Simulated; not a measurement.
# Levels of theory for the phonons of NaFeO2 (R-3m), part 4 of 4

Wanted: the same phonon run on NaFeO2 (R-3m) at several levels of theory.

DFT PBEsol+U, scalar-relativistic, plane waves, PAW; PAW set soft_1 (the session's first sound run).

So far, highest optical mode at the zone centre (no LO-TO term) (cm⁻¹): step 10 (phonons at this level, U eff Fe: 5.3 eV, level PBEsol+U, PAW; PAW set soft 1) 528; step 12 (phonons at this level, level PBEsol, PAW; PAW set soft 1) 513.

**13. Relaxation at the next level, level LDA+U, PAW; PAW set soft 1, U eff Fe: 5.3 eV**

LDA is the simplest rung. It overbinds, so a smaller cell is to be expected. The cell is relaxed at this level first, starting from the base cell; the level goes from PBEsol+U, PAW; PAW set soft_1 to LDA+U, PAW; PAW set soft_1.

This step: DFT LDA+U, scalar-relativistic, plane waves, PAW; PAW set soft_1.

Contents of input.yaml:

```yaml
crystal:
  lattice:
    - [1.5192128527, 0.8771179495, 5.3618550288]
    - [-1.5192128527, 0.8771179495, 5.3618550288]
    - [0.0, -1.7542358989, 5.3618550288]
  atoms:
    - { symbol: Na, position: [0.0, 0.0, 0.0] }
    - { symbol: Fe, position: [0.5, 0.5, 0.5], spin: 4.37 }
    - { symbol: O, position: [0.7656212941, 0.7656212941, 0.7656212941], spin: 0.33 }
    - { symbol: O, position: [0.2343787059, 0.2343787059, 0.2343787059], spin: 0.33 }
kpoints:
  mp_grid: { grid: [9, 9, 9] }
hamiltonian:
  xc: lda
  hubbard:
    sites: [{ species: Fe, l: d, u_eff: 5.3 }]
    projectors: ortho-atomic
  pseudopotentials: { kind: paw, paw: { folder: soft_1 }, xc_functional: pbe }
scf:
  occupations: { method: gaussian, width: 0.02 }
output:
  forces: true
  stress: true
  eigenvalues: true
  populations: true
magnetization:
  spin_polarized: true
relax:
  adjacent_minimum: "off"
  f_tol: 0.001
  max_steps: 60
  cell: { stress_tol: 0.01 }
```

Run with:

```
$ dft run input.yaml --threads 4 --pin off --max-ram 16384MiB --backend cpu --events-out ev --progress --plain --runs-dir out
```

Numbers of over 12 decimals in the logs are rounded to 6 here.

Output:

```text
[...]
Crystal: 4 atoms, lattice volume = 42.869 Å³
Basis set: ecut = 420 eV, 827 PW (Γ), FFT grids on a1−a3, a2−a3, a3
Bands: 26, of which v1, the nominal top of the filled ones, is band 19 counted from 1 (18 counted from 0)
Symmetry: 12 space group operations
[...]
k-points: 85 of 729
[...]
- { symbol: Fe, position: [0.500000, 0.500000, 0.500000] }
    - { symbol: O, position: [0.764900, 0.764900, 0.764900] }
    - { symbol: O, position: [0.235100, 0.235100, 0.235100] }
--- Löwdin populations: 4 sites ---
  site symbol       q [e]    m [muB]
     0     Na      8.2951     0.0116
     1     Fe     14.3742     4.1377
     2      O      7.0549     0.4132
     3      O      7.0549     0.4132
  spilling = 0.005970 (of n_electrons = 37.000000)
[key lines of the parts left out:]
SCF converged after 8 iterations
Magnetization: 5.0000 μB (21.0000 up, 16.0000 down)
Free energy (F): -6995.381726 eV
Fermi energy:    9.686048 eV
P = ⅓ Tr σ = -0.0001 GPa (-0.001 kbar)
```

Elapsed: 28 s, on 4 threads of Arm Neoverse V1, shared host; peak memory 0.53 GiB.

The steps of the relaxation:

```
step  energy less that of the first step (eV)  largest force component (eV/Å)  pressure (GPa)  volume (Å³)
   1                                   0.0000                          0.1659           -5.77        42.87
   2                                  -0.0295                          0.0371           -2.36        41.83
   3                                  -0.0374                          0.0029            0.17        41.05
   4                                  -0.0373                          0.0003            0.00        41.10
  5*                                  -0.0322                          0.0012           -0.20        41.10
   6                                  -0.0325                          0.0005            0.00        41.04
  7*                                  -0.0323                          0.0004           -0.01        41.04
   8                                  -0.0323                          0.0001            0.00        41.04
  9*                                  -0.0323                          0.0001            0.00        41.04
```

Relaxation steps marked * repeat the geometry before them on a plane-wave basis chosen anew for their cell, so energy and pressure can jump there.

The run keeps the 12 symmetry operations that it works with, so distortions that break them were not tested.

```
conventional cell, symmetrised  before   after  change
                         a (Å)   3.038   3.001  -1.2 %
                         b (Å)   3.038   3.001  -1.2 %
                         c (Å)  16.086  15.782  -1.9 %
              volume (Å³/atom)   10.72   10.26  -4.3 %
```

The atoms that moved most (Å, as changes of fractional coordinates times the final cell):

```
atom     dx     dy      dz  length
  O4  0.000  0.000   0.011   0.011
  O3  0.000  0.000  -0.011   0.011
```

Final coordinates:

```cif
data_structure
_symmetry_space_group_name_H-M 'P 1'
_symmetry_Int_Tables_number 1
_cell_length_a 5.5387
_cell_length_b 5.5387
_cell_length_c 5.5387
_cell_angle_alpha 31.440
_cell_angle_beta 31.440
_cell_angle_gamma 31.440
_cell_volume 41.04
loop_
_atom_site_label
_atom_site_type_symbol
_atom_site_fract_x
_atom_site_fract_y
_atom_site_fract_z
_atom_site_occupancy
Na1 Na 0.00000 0.00000 0.00000 1
Fe2 Fe 0.50000 0.50000 0.50000 1
O3 O 0.76490 0.76490 0.76490 1
O4 O 0.23510 0.23510 0.23510 1
```

Numbers from this step:

- magnetization: 5.000 μB
- absolute magnetization: 5.000 μB
- site moments: 0.008522, 3.933, 0.3166, 0.3166 μB
- pressure: -1.40e-4 GPa
- gap on the k-mesh: 1.518 eV
- volume per atom: 10.26 Å³
- gap by spin: 3.648, 2.336 eV
- direct gap on mesh: 1.697 eV

The volume is 10.26 Å³/atom, -4.3 % against the base level.

The cell shrank by 4.3 % in volume. From the first step to the last the energy fell by 0.032 eV, across changes of basis, and the largest move was 0.011 Å (O4 and 1 other atom alike).

**14. Phonons at this level, U eff Fe: 5.3 eV, level LDA+U, PAW; PAW set soft 1**

Phonons at this level's own cell.

input.yaml, the sections that differ from step 13:

```yaml
crystal:
  lattice:
    - [1.5006531618, 0.866402507, 5.2607085436]
    - [-1.5006531618, 0.866402507, 5.2607085436]
    - [0.0, -1.7328050139, 5.2607085436]
  atoms:
    - { symbol: Na, position: [0.0, 0.0, 0.0] }
    - { symbol: Fe, position: [0.5, 0.5, 0.5], spin: 4.33 }
    - { symbol: O, position: [0.7649002312, 0.7649002312, 0.7649002312], spin: 0.35 }
    - { symbol: O, position: [0.2350997688, 0.2350997688, 0.2350997688], spin: 0.35 }
scf:
  occupations: { method: gaussian, width: 0.02 }
  convergence: { dr2_threshold: 1.0e-10 }
output:
  eigenvalues: true
  populations: true
phonons:
  method: dfpt
  dielectric: true
  rigid_motions: translations
# kpoints, hamiltonian, magnetization: as in step 13
# relax: removed
```

Output:

```text
[...]
Crystal: 4 atoms, lattice volume = 41.039 Å³
Basis set: ecut = 420 eV, 791 PW (Γ), exchange–correlation on 80×80×80 points (8 copies of the dense FFT grid, shifted against one another)
Bands: 26, of which v1, the nominal top of the filled ones, is band 19 counted from 1 (18 counted from 0)
Symmetry: 12 space group operations
[...]
ω (cm⁻¹)  modes    IR ((D/Å)²/amu)
[...]
352.96      1             0.9126
        360.80      2             0.0000
        544.73      1             0.0000
        572.88      1             8.2901
--- Löwdin populations: 4 sites ---
  site symbol       q [e]    m [muB]
     0     Na      8.2951     0.0116
     1     Fe     14.3742     4.1377
     2      O      7.0549     0.4132
     3      O      7.0549     0.4132
  spilling = 0.005970 (of n_electrons = 37.000000)
[key lines of the parts left out:]
SCF converged after 4 iterations
Magnetization: 5.0000 μB (21.0000 up, 16.0000 down)
Free energy (F): -6995.381727 eV
Fermi energy:    9.686054 eV
```

Run time: 3.4 min. Hardware: 4 threads; peak memory 2 GiB; 13 min of CPU time.

Without the LO-TO term. Patterns of degenerate modes are one choice out of their space. The modes at Γ (shares of kinetic energy by element, %):

```
mode  frequency (cm⁻¹)  symmetry  Na %  Fe %  O %
   1               0.0  acoustic    21    50   29
   2               0.0  acoustic    21    50   29
   3               0.0  acoustic    21    50   29
   4             181.6        Eu    72    28    0
   5             181.6        Eu    72    28    0
   6             305.9       A2u    78     8   14
   7             317.8        Eu     7    22   71
   8             317.8        Eu     7    22   71
   9             360.8        Eg     0     0  100
  10             360.8        Eg     0     0  100
  11             465.9       A2u     1    42   57
  12             544.7       A1g     0     0  100
```

The highest optical mode at the zone centre (no LO-TO term) is 544.7 cm⁻¹, +17.1 cm⁻¹ against the base run, at a volume -4.3 % from the base. Acoustic zeros apart, the lowest mode solved is real, 182 cm⁻¹.

**15. Side by side**

Times are for 4 threads of Arm Neoverse V1, shared host. The runs compared:

```
no.                          level  highest optical mode at the zone centre (no LO-TO term) (cm⁻¹)  volume per atom (Å³)  lowest optical zone-centre mode (cm⁻¹)     time  memory (GiB)
  1  PBEsol+U, PAW; PAW set soft_1                                                           527.6                 10.72                                   170.3  3.5 min           2.3
  2    PBEsol, PAW; PAW set soft_1                                                           513.2                 10.51                                   156.0  2.2 min           1.4
  3     LDA+U, PAW; PAW set soft_1                                                           544.7                 10.26                                   181.6  3.4 min           2.0
```

**16. The ladder**

All rungs together, with their cost.

Cost is the CPU time of the rung's last relaxation and its phonon run, which differ in method or in what they compute, so the costs are not like for like. Ladder, by row:

```
                        level  volume (Å³/atom)  gap on mesh (eV)  highest optical mode at Γ (cm⁻¹)  lowest solved mode, acoustic zeros apart (cm⁻¹)  highest frequency (cm⁻¹)  zero-point energy (eV/cell)  mean ε∞  core-minutes
PBEsol+U, PAW; PAW set soft_1             10.72              1.81                             527.6                                            170.3                         –                            –    4.578          13.9
  PBEsol, PAW; PAW set soft_1             10.52                 0                             513.2                                              156                         –                            –        –           9.9
   LDA+U, PAW; PAW set soft_1             10.26             1.518                             544.7                                            181.6                         –                            –    4.634          14.7
```

**17. Summary of results**

```yaml
highest_optical_mode_at_the_zone_centre_no_lo_to_term_pbesol_u_paw_paw_set_soft_1: 528 cm⁻¹
highest_optical_mode_at_the_zone_centre_no_lo_to_term_pbesol_paw_paw_set_soft_1: 513 cm⁻¹
highest_optical_mode_at_the_zone_centre_no_lo_to_term_lda_u_paw_paw_set_soft_1: 545 cm⁻¹
```

**Reading.** Across the rungs the highest optical mode at the zone centre (no LO-TO term) spans 513 cm⁻¹ (PBEsol, PAW; PAW set soft_1) to 545 cm⁻¹ (LDA+U, PAW; PAW set soft_1), a spread of 6.0 % of the base value, while the cell spans 10.26 (LDA+U, PAW; PAW set soft_1) to 10.72 Å³/atom (PBEsol+U, PAW; PAW set soft_1). The phonon runs cost from 8.4 min (PBEsol, PAW; PAW set soft_1) to 13 min (PBEsol+U, PAW; PAW set soft_1) of CPU time. The rungs differ in method, mesh or in what they compute (field response, Raman tensors), so these times are not like for like. The lowest optical mode at Γ spans 156 cm⁻¹ (PBEsol, PAW; PAW set soft_1) to 182 cm⁻¹ (LDA+U, PAW; PAW set soft_1). The gap on the mesh is under 0.05 eV for PBEsol, PAW; PAW set soft_1 and larger for the other rungs. The magnetic start carried on was not the lowest tried: another (antiferromagnetic, q = (0, 0, 0.5)) ended 0.8 meV/atom lower in single points. The magnetic state is the one that the run reached from its starting moments; a lower one was not ruled out. With no gap, or one that is small against the smearing, the frequencies hang on the k mesh and the smearing, most of all near Kohn anomalies. A semilocal functional can close a gap that the real compound would have, so the metallic treatment may be an artefact of the level. The PAW files were made for PBE and serve the other functionals too. These are harmonic frequencies at zero temperature: anharmonic shifts, linewidths and thermal expansion are left out.

[Logs are printed without paths, hosts, clocks, repeated set-up lines and the standing remarks that a program may print on its own settings, such as how far it seeks lower states.]

[Hosts, paths, dates, database ids (printed as entryN), source tags and the programs' standing remarks are cut or masked in the printed files.]
